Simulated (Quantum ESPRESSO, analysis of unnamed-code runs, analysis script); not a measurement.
# HfO2 (P2_1/c):V_O, transition levels from a 48-atom cell (Quantum ESPRESSO)

Aim: transition levels and formation energies of V_O in HfO2 (P2_1/c), from a cell of 48 host atoms with 1 O taken out.

Calculated with Quantum ESPRESSO 7.5; Quantum ESPRESSO plane-wave DFT, PBEsol, GBRV 1.5 PBEsol potentials.

## Step 1: Starting point

The cell holds 47 atoms: 16 Hf and 31 O. Its edges and angles: a = 9.337 Å, b = 8.349 Å, c = 9.337 Å, α = 110.9°, β = 113.6°, γ = 108.3°. It derives from HfO2 (space group P2_1/c). Nearest the centre at fractional (0.622, 0.464, 0.602): Hf15 at 2.11 Å, Hf10 at 2.15 Å, Hf3 at 2.18 Å, Hf8 at 2.19 Å, O43 at 2.50 Å, O24 at 2.52 Å, O20 at 2.60 Å, O17 at 2.60 Å.

Coordinates:

```xyz
47
Lattice="-5.8983 5.1110 5.1244 4.1649 -5.1110 5.1218 5.8983 5.1110 -5.1244" Properties=species:S:1:pos:R:3 pbc="T T T"
Hf    6.6854    2.3406   -1.5001
Hf    5.8187   -2.7704    3.6230
Hf    0.7871    2.3406    3.6243
Hf    5.8187    2.3406    3.6230
Hf    3.8111    4.8961   -1.0640
Hf    2.9445   -0.2149    4.0591
Hf   -2.0871    4.8961    4.0604
Hf    2.9445    4.8961    4.0591
Hf   -1.6538    2.7704    1.4988
Hf    3.3778    2.7704    1.4975
Hf   -1.6538    7.8814    1.4988
Hf   -2.5205    2.7704    6.6219
Hf    1.2204    0.2149    1.0628
Hf    6.2520    0.2149    1.0615
Hf    1.2204    5.3259    1.0628
Hf    0.3538    0.2149    6.1859
O     2.2484    3.7848   -0.0825
O     1.3817   -1.3262    5.0406
O    -3.6499    3.7848    5.0418
O     1.3817    3.7848    5.0406
O     3.2165    6.3403   -2.4803
O     2.3498    1.2293    2.6428
O    -2.6818    6.3403    2.6441
O     2.3498    6.3403    2.6428
O     2.7832    1.3262    0.0813
O     7.8148    1.3262    0.0800
O     2.7832    6.4372    0.0813
O     1.9165    1.3262    5.2044
O     1.8151   -1.2293    2.4790
O     6.8467   -1.2293    2.4777
O     0.9484   -1.2293    7.6021
O     0.1058    1.7900    1.6880
O     5.1374    1.7900    1.6868
O     0.1058    6.9010    1.6880
O    -0.7609    1.7900    6.8112
O    -0.5391    4.3455    0.8735
O     4.4925    4.3455    0.8722
O    -0.5391    9.4566    0.8735
O    -1.4058    4.3455    5.9966
O     4.9258    3.3210   -1.6893
O     4.0591   -1.7900    3.4338
O    -0.9725    3.3210    3.4351
O     4.0591    3.3210    3.4338
O     5.5707    0.7655   -0.8748
O     4.7040   -4.3455    4.2483
O    -0.3276    0.7655    4.2496
O     4.7040    0.7655    4.2483
```

The host's dielectric constants go in as inputs: (4.94, 4.96, 4.66) along x, y and z for the electrons alone, principal values (14.54, 17.99, 19.97) with the ions, from a response run on this crystal (DFPT, PBEsol, ph.x of Quantum ESPRESSO) at that run's own cell.

The relaxed host is scaled by −1.1 % along all axes; the dielectric constants are those of the unstrained host.

The cell's shortest repeat is 8.3 Å.

## Step 2: Quantum ESPRESSO: the charge states

Each charge needs its own total energy at its own relaxed structure. These runs start from structures relaxed at a lower cutoff in the same cell. A uniform background keeps charged cells neutral.

Method: Quantum ESPRESSO plane-wave DFT, PBEsol, GBRV 1.5 PBEsol potentials. One state in full; the table below says how the others differ.

File pw.in:

```
&CONTROL
  calculation = 'relax'
  prefix = 'pwscf'
  outdir = './tmp'
  pseudo_dir = './pseudo'
  tprnfor = .true.
  disk_io = 'low'
  nstep = 70
  forc_conv_thr = 0.00097
  etot_conv_thr = 0.0001
/
&SYSTEM
  ibrav = 0
  nat = 47
  ntyp = 2
  ecutwfc = 40
  ecutrho = 324
  nbnd = 192
  occupations = 'fixed'
  tot_charge = 2
  nosym = .true.
/
&ELECTRONS
  conv_thr = 5d-08
  electron_maxstep = 100
  mixing_beta = 0.5
/
&IONS
  ion_dynamics = 'bfgs'
/
ATOMIC_SPECIES
Hf   178.4900 hf_pbesol_v1.uspp.F.UPF
O     15.9990 o_pbesol_v1.2.uspp.F.UPF
CELL_PARAMETERS angstrom
  -5.8982919355    5.1110114761    5.1243967395
   4.1649024713   -5.1110114761    5.1218387279
   5.8982919355    5.1110114761   -5.1243967395
ATOMIC_POSITIONS crystal
Hf     0.0807868534    0.4899367290    0.8639295245
Hf     0.0860824694    0.9965856399    0.3725636248
Hf     0.5784375271    0.4921660147    0.3516304732
[... 4 atom lines left out ...]
Hf     0.8953939424    0.7815138085    0.8607649866
[... 1 atom line left out ...]
Hf     0.4027591520    0.5124583986    0.6365310760
[... 4 atom lines left out ...]
Hf     0.6208563020    0.2178891557    0.6598449635
[... 1 atom line left out ...]
O      0.3749388281    0.2239232594    0.5907808140
[... 2 atom lines left out ...]
O      0.8514474010    0.7047927103    0.5952433217
[... 1 atom line left out ...]
O      0.3835235234    0.5358519008    0.4021002799
[... 1 atom line left out ...]
O      0.8471102514    0.5223120532    0.8611743911
[... 7 atom lines left out ...]
O      0.3481201111    0.2120820370    0.2277385639
[... 3 atom lines left out ...]
O      0.5096791902    0.0472610373    0.3878252723
[... 5 atom lines left out ...]
O      0.6607094694    0.2980264567    0.2897151641
O      0.6537077880    0.7683758347    0.7706553461
[... 3 atom lines left out ...]
O      0.4926123535    0.9420444104    0.6148598346
K_POINTS crystal
1
0.25 0.25 0.25 1.0
```

File pp_potential.in:

```
&INPUTPP
  prefix = 'pwscf'
  outdir = './tmp'
  filplot = 'potential.dat'
  plot_num = 11
/
&PLOT
  nfile = 1
  filepp(1) = 'potential.dat'
  iflag = 3
  output_format = 6
  fileout = 'potential.cube'
/
```

Started as:

```sh
$ OMP_NUM_THREADS=1 mpirun -n 4 pw.x -in pw.in > pw.out
$ OMP_NUM_THREADS=1 mpirun -n 4 pp.x -in pp_potential.in > pp_potential.out
```

Output:

```text
[shortened: banners, details of potentials and solvers, and blank lines are left out]
     one sub-group per band group will be used
     scalapack distributed-memory algorithm (size of sub-group:  2*  2 procs)
     bravais-lattice index     =            0
     lattice parameter (alat)  =      17.6436  a.u.
     unit-cell volume          =    3556.1902 (a.u.)^3
     number of atoms/cell      =           47
     number of atomic types    =            2
     number of electrons       =       376.00
     number of Kohn-Sham states=          192
     kinetic-energy cutoff     =      40.0000  Ry
     charge density cutoff     =     324.0000  Ry
     scf convergence threshold =      5.0E-08
     mixing beta               =       0.5000
     number of iterations used =            8  plain     mixing
     energy convergence thresh.=      1.0E-04
     force convergence thresh. =      9.7E-04
     Exchange-correlation= SLA  PW   PSX  PSC
                           (   1   4  10   8   0   0   0)
     nstep                     =           70
     crystal axes: (cart. coord. in units of alat)
               a(1) = (  -0.631740   0.547418   0.548852 )
               a(2) = (   0.446084  -0.547418   0.548578 )
               a(3) = (   0.631740   0.547418  -0.548852 )
     PseudoPot. # 1 for Hf read from file:
     hf_pbesol_v1.uspp.F.UPF
     Pseudo is Ultrasoft + core correction, Zval = 12.0
[...]
PseudoPot. # 2 for O  read from file:
     o_pbesol_v1.2.uspp.F.UPF
     Pseudo is Ultrasoft + core correction, Zval =  6.0
[...]
atomic species   valence    mass     pseudopotential
     Hf               12.00   178.49000     Hf( 1.00)
[...]
Total force =     0.004945     Total SCF correction =     0.000039
[...]
number of scf cycles    =   8
     number of bfgs steps    =   7
     energy             old  =   -3545.3898689311 Ry
     energy             new  =   -3545.3899144341 Ry
     CASE: energy            _new < energy            _old
     new trust radius        =       0.0135513357 bohr
[...]
ATOMIC_POSITIONS (crystal)
Hf               0.0809870825        0.4900681830        0.8640754745
[...]
Self-consistent Calculation
     iteration #  1     ecut=    40.00 Ry     beta= 0.50
     total energy              =   -3545.38994632 Ry
     estimated scf accuracy    <       0.00007209 Ry
     iteration #  2     ecut=    40.00 Ry     beta= 0.50
[...]
total energy              =   -3545.38995504 Ry
     estimated scf accuracy    <          3.6E-09 Ry
     iteration #  8     ecut=    40.00 Ry     beta= 0.50
[...]
k = 0.4640 0.4567 0.5341 ( 15196 PWs)   bands (ev):
   -49.0327 -48.8425 -48.8218 -48.8146 -48.8074 -48.7964 -48.7848 -48.7810
[...]
highest occupied, lowest unoccupied level (ev):    10.9439   14.5038
!    total energy              =   -3545.38995504 Ry
     estimated scf accuracy    <          4.2E-11 Ry
[...]
convergence has been achieved in   8 iterations
     Forces acting on atoms (cartesian axes, Ry/au):
     atom    1 type  1   force =    -0.00002731    0.00005260    0.00003000
[...]
Total force =     0.003520     Total SCF correction =     0.000018
[...]
bfgs converged in   9 scf cycles and   8 bfgs steps
[...]
End of BFGS Geometry Optimization
     Final energy             =   -3545.3899550404 Ry
[...]
ATOMIC_POSITIONS (crystal)
Hf               0.0809870825        0.4900681830        0.8640754745
[...]
JOB DONE.
```

Wall time 8.9 min (4 MPI ranks of Arm Neoverse V1, shared host); peak memory 2.7 GiB; 36 min of CPU time.

The runs, on 4 MPI ranks of Arm Neoverse V1, shared host:

```tsv
charge	moment held (μB)	k-points	occupations	outcome	force calls	largest force component (eV/Å)	time
+2	no spin	one point at (¼, ¼, ¼)	fixed	converged	9	0.020	8.9 min
0	no spin	one point at (¼, ¼, ¼)	fixed	converged	4	0.022	3.9 min
+1	1	one point at (¼, ¼, ¼)	fixed	converged	3	0.021	6 min
```

## Step 3: Corrections and levels

A charged cell interacts with its periodic copies and the background. The energy of a point charge, screened by the host's static dielectric constant, removes the leading part. The potential at far atoms (Gaussian weight of 0.7 Å), less the host's and less the model's, gives a shift, which enters times the charge.

The host is the defect-free supercell at the same k-points; band edges come from the unit cell, dense mesh. Chemical potentials: Hf (hcp) and O (O2 molecule), in the same program.

Quantum ESPRESSO, by state, in eV:

```tsv
charge	moment (μB)	energy over the host, electrons at the valence top	point-charge term	shift at far sites	its spread	correction
+2	0	438.058	0.591	-0.219	0.142	0.152
0	0	442.954	0.000	-0.161	0.017	0.000
+1	1	440.452	0.148	-0.175	0.062	-0.028
```

Potentials at atomic sites for charge +2, some of the atoms:

```tsv
atom	distance from the model charge, at the starting site (Å)	potential less the host's (eV)	point-charge model (eV)
O24	2.223	0.269	-0.203
Hf3	2.316	-0.198	-0.146
O17	2.471	-0.037	-0.068
O32	2.691	-0.089	-0.098
O37	3.163	-0.110	0.014
O25	3.662	-0.247	0.064
Hf9	3.762	-0.058	0.037
Hf13	3.951	-0.115	0.060
O38	4.077	-0.119	0.074
O47	4.198	-0.444	0.055
Hf7	4.324	0.013	0.093
Hf4	4.429	-0.279	0.079
O41	4.619	-0.013	0.093
O31	5.026	-0.328	0.091
O40	5.179	0.037	0.126
O19	5.244	-0.017	0.104
```

Levels between the charges obtained, the lowest state of each, in eV from the valence top:

```tsv
level	corrected	uncorrected
(+2/+1)	2.214	2.394
(+1/0)	2.530	2.502
```

Limit set by the element alone; other compounds of these elements are not counted. Chemical potentials from the elements' reference states: Hf 0.00 eV, O -5.46 eV. Formation energies (Hf-rich), with the Fermi level at the valence top and at the conduction bottom (gap 4.07 eV):

```tsv
charge	at valence top (eV)	at conduction bottom (eV)	correction included (eV)
+2	-3.70	4.44	0.15
+1	-1.49	2.58	-0.03
0	1.04	1.04	0.00
```

(Fermi level (eV), lowest formation energy (eV)): (0.00, -3.70), (0.37, -2.96), (0.74, -2.22), (1.11, -1.48), (1.48, -0.74), (1.85, 0.00), (2.22, 0.73), (2.59, 1.04), (2.96, 1.04), (3.33, 1.04), (3.70, 1.04), (4.07, 1.04)

Limit set by the element alone; other compounds of these elements are not counted. Chemical potentials from the elements' reference states: O 0.00 eV, Hf -10.93 eV. Formation energy by charge state (O-rich; gap 4.07 eV):

```tsv
charge	at valence top (eV)	at conduction bottom (eV)	correction included (eV)
+2	1.76	9.91	0.15
+1	3.97	8.05	-0.03
0	6.50	6.50	0.00
```

| Fermi level (eV) | lowest formation energy (eV) |
| --- | --- |
| 0.00 | 1.76 |
| 0.37 | 2.50 |
| 0.74 | 3.24 |
| 1.11 | 3.98 |
| 1.48 | 4.72 |
| 1.85 | 5.46 |
| 2.22 | 6.20 |
| 2.59 | 6.50 |
| 2.96 | 6.50 |
| 3.33 | 6.50 |
| 3.70 | 6.50 |
| 4.07 | 6.50 |

## Step 4: What came out

```
gap of the host                                                                                            : 4.07 eV
level (plus 2/plus 1)                                                                                      : 2.21 eV above the valence top
level (plus 1/0)                                                                                           : 2.53 eV above the valence top
formation energy at charge plus 2, Fermi level at the valence top, the exchanged atoms from their elements : 1.76 eV
formation energy at charge plus 1, Fermi level at the valence top, the exchanged atoms from their elements : 3.97 eV
formation energy at charge 0, Fermi level at the valence top, the exchanged atoms from their elements      : 6.50 eV
```

With Quantum ESPRESSO, V_O has (+2/+1) at 2.21 and (+1/0) at 2.53 eV above the valence top, in a gap of 4.07 eV (charges 0 to +2 were run). The largest correction, 0.152 eV at charge +2, is 0.591 eV from the point charge and -0.439 eV from the shift. The cell is strained by -1.05 % along each axis, and the dielectric constants are those of the unstrained crystal. The potential shift scatters over the far sites; times the charge that is up to 0.28 eV, a measure of how far the corrections hold. Under Hf-rich conditions the lowest formation energy of the charges run is negative for Fermi levels from 0.00 to 1.85 eV. The elemental reference is the O2 molecule, taken at 0 K, with no correction of the binding and no zero-point energy. Keep in mind: one k-point off the zone centre stands for the whole zone; periodic copies of the defect are only 8.3 Å apart; the host was not tested for a distortion of lower energy; PBEsol makes the gap too small and tends to spread out bound carriers; spin–orbit coupling, which can matter with heavy atoms, is left out.

[Logs are printed without paths, hosts, clocks, repeated set-up lines and the standing remarks that a program may print on its own settings, such as how far it seeks lower states.]

[Hosts, paths, dates, database ids (printed as entryN), source tags and the programs' standing remarks are cut or masked in the printed files.]

[Where a table of states has a column of steps, it counts the stored structures, which are thinned; the runs took as many ionic steps or more.]

[For some hosts the program warned that the k-mesh of the response run may be too coarse for force constants and the static dielectric constant; such warnings are not shown here.]
